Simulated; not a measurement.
**Angle-resolved view of the (211) face of bcc Ba (8-atom slab)**

Aim: the bands that angle-resolved photoemission would see on the (211) face of bcc Ba (8-atom slab), and the vacuum level. Spin–orbit coupling is left out of the bands unless a step names it.

Program: an electronic-structure code. Level of theory: DFT, PBE, plane-wave PAW, default files, scalar-relativistic. Results are calculated unless marked as measured.

The database entry behind the starting cell differs from later determinations by our own check (0.1 to 0.3 % short, probably kX units), so it need not match the best structure at ambient conditions.

## (1) Starting point

It takes space group Im-3m (No. 229, cubic). Conventional cell: a = 5.013 Å, b = 5.013 Å, c = 5.013 Å, α = 90.00°, β = 90.00°, γ = 90.00°. Nearest to Ba lie 8 Ba at 4.34 Å.

## (2) The crystal that the slab is cut from

The crystal itself, as given and without relaxation, is the reference for what the surface changes.

The input, input.yaml:

```yaml
crystal:
  lattice:
    - [-2.5065, 2.5065, 2.5065]
    - [2.5065, -2.5065, 2.5065]
    - [2.5065, 2.5065, -2.5065]
  atoms:
    - { symbol: Ba, position: [0.0, 0.0, 0.0] }
kpoints:
  mp_grid: { grid: [12, 12, 12] }
scf:
  occupations: { method: fermi_dirac, width: 0.05 }
  n_extra_bands: 12
hamiltonian:
  xc: pbe
  pseudopotentials: { kind: paw }
output:
  forces: true
  stress: true
  efg: { contact_densities: true }
  dos:
    projected: true
    de: 0.05
    e_range: [-30, 12]
    nscf_kmesh: { grid: [16, 16, 16] }
```

On the command line:

```bash
$ dft run input.yaml --threads 4 --pin off --max-ram 12288MiB --backend cpu --events-out ev --progress --plain --runs-dir out
```

The runs that follow: relaxing the atoms; bands by layer; A slab without images along the normal; other settings. Settings of the main run: cutoff 420 eV, 14×14×1 k-mesh, Fermi-Dirac occupations, smearing width 0.05 eV, photon energies (21.2, 60, 1486.7, 5950) eV, gaussian fwhm 0.15 eV, lorentzian fwhm at zero 0.2 eV, lorentzian slope 0.03 eV per eV, sample temperature 77 K, light unpolarised, analyser angle 60 deg from the beam (unpolarised) or the polarisation (linear), emission gaussian fwhm 0.8 eV, emission angle 60 deg from the normal, DOS method Gaussian, spectral half width 0.2 eV, supercell matrix ([1, 0, 0], [0, 1, 0], [0, 0, 1]), paw.

Before running: what should come out for the work function and states held at the top?

The Fermi level of the (211) face of bcc Ba (8-atom slab) lies 2.35 eV below the vacuum. 4 levels of weight over 0.3 between −3.0 and 2.6 eV at the labelled points keep to the outer layers (over 36 % in the top region, under 6 % in the middle), as surface states do (in so thin a slab a quantum-well level with a node in the middle can look the same); of these the nearest to the zero is at 0.19 eV ((½,½)), an empty state that only inverse or two-photon photoemission would see. At 21.2 eV the valence spectrum has its highest listed peak within 10.8 eV at 0.2 eV (Ba 5d*).

| Item | Value |
| --- | --- |
| work function | 2.35 eV |
| states held at the top | 0.19 eV at (½,½) (47 % on each face); 0.28 eV at (½,0) (47 % on each face); 2.21 eV at (½,0) (43 % on each face); 2.40 eV at Γ (47 % on each face) |

At 1486.7 eV the valence spectrum has its highest listed peak within 13 eV at 0.2 eV (Ba 5d*), and the deeper Ba 5p line at 14.1 eV is higher still (without the spin–orbit splitting that a measurement shows). The shell named is the one with most of the intensity, cross sections included, not always the one with most states there. With Coulomb interaction cut along the normal, the work function stays within 0.02 eV. Small or evenly spaced maxima in the DOS and spectra can be ripples of the k-mesh or the slab's few quantum-well levels. Spin–orbit coupling is left out, which matters for the heavy atoms here.

Wall times in the study that this comes from, which may hold more runs than are used here (Ba), all on 4 threads of Arm Neoverse V1, shared host:

| run | level | atoms | k-mesh | cutoff | dense mesh | wall time |
| --- | --- | --- | --- | --- | --- | --- |
| SCF, fields at the nuclei and DOS | PBE | 1 | 12×12×12 | 420 eV | 16×16×16 | 3.1 s |
| relaxation of atoms | PBE | 8 | 12×12×1 | 420 eV | – | 2.2 min |
| SCF, states at listed k-points, fields at the nuclei and DOS | PBE | 8 | 14×14×1 | 420 eV | – | 2.4 min |
| SCF and DOS | PBE | 8 | 14×14×1 | 420 eV | – | 3 min |
| SCF and DOS (altered settings) | PBE, spin-polarised | 8 | 14×14×1 | 250.3 eV | – | 6.6 min |

[Logs are printed without paths, hosts, clocks, repeated set-up lines and the standing remarks that a program may print on its own settings, such as how far it seeks lower states.]

[Hosts, paths, dates, database ids (printed as entryN), source tags and the programs' standing remarks are cut or masked in the printed files.]

[Maps of the electrostatic potential energy from the program leave out the sawtooth potential of an applied field or a dipole correction, so their vacuum need not be flat; work functions include it.]
